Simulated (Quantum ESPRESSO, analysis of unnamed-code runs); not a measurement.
Entries from a set of simulations; values are calculated unless marked as measured.

## LiBr (Fm-3m):H_i (+1), modes by finite differences (Quantum ESPRESSO)

The cell holds 55 atoms: 27 Li, 27 Br and 1 H. Cell: a = 11.265 Å, b = 11.265 Å, c = 11.265 Å, α = 60.0°, β = 60.0°, γ = 60.0°. It derives from LiBr. Nearest the centre at fractional (0.417, 0.583, 0.583): Br28 at 1.22 Å, H55 at 1.29 Å, Li35 at 1.63 Å, Br16 at 2.75 Å, Br34 at 2.95 Å, Br12 at 2.96 Å, Br30 at 3.04 Å, Li51 at 3.06 Å. The cell carries charge +1.

```yaml
method: Quantum ESPRESSO plane-wave DFT, LDA, GBRV 1.5 LDA potentials; relaxation of all atoms of a defect supercell at fixed charge in a uniform background (and 2 further levels or steps)
program: Quantum ESPRESSO 7.5 and analysis of the unnamed code runs 0.2.0
settings_of_one_run: cutoff 612.256 eV, 143 bands, valence H: 1.0, Li: 3.0, Br: 7.0 e, potential kinds H: us, Li: us, Br: us, LDA form PZ81
cost: 31 runs, 51 min in all on 4 MPI ranks of Arm Neoverse V1, shared host (the runs of this entry)
notes: The cell carries charge +1 in a uniform background. Limits: harmonic modes at zero temperature, one cell at the zone centre, and LDA’s own bond lengths, which move frequencies by a few per cent; hydrogen in a bridge or a short hydrogen bond is strongly anharmonic, and modes on the outer displaced atoms depend on the cut.
atoms_displaced: 5
highest_modes: 1165, 790, 614, 315 cm⁻¹
highest_mode_lies_on: H55, share 0.98
```

The highest mode lies at 1165 cm⁻¹, with a share of 0.98 on H55. In the relaxed cell the nearest neighbours of H55 are Br28 at 1.69 Å, Br16 at 1.70 Å and Li33 at 2.27 Å.

[Logs are printed without paths, hosts, clocks, repeated set-up lines and the standing remarks that a program may print on its own settings, such as how far it seeks lower states.]

[Hosts, paths, dates, database ids (printed as entryN), source tags and the programs' standing remarks are cut or masked in the printed files.]
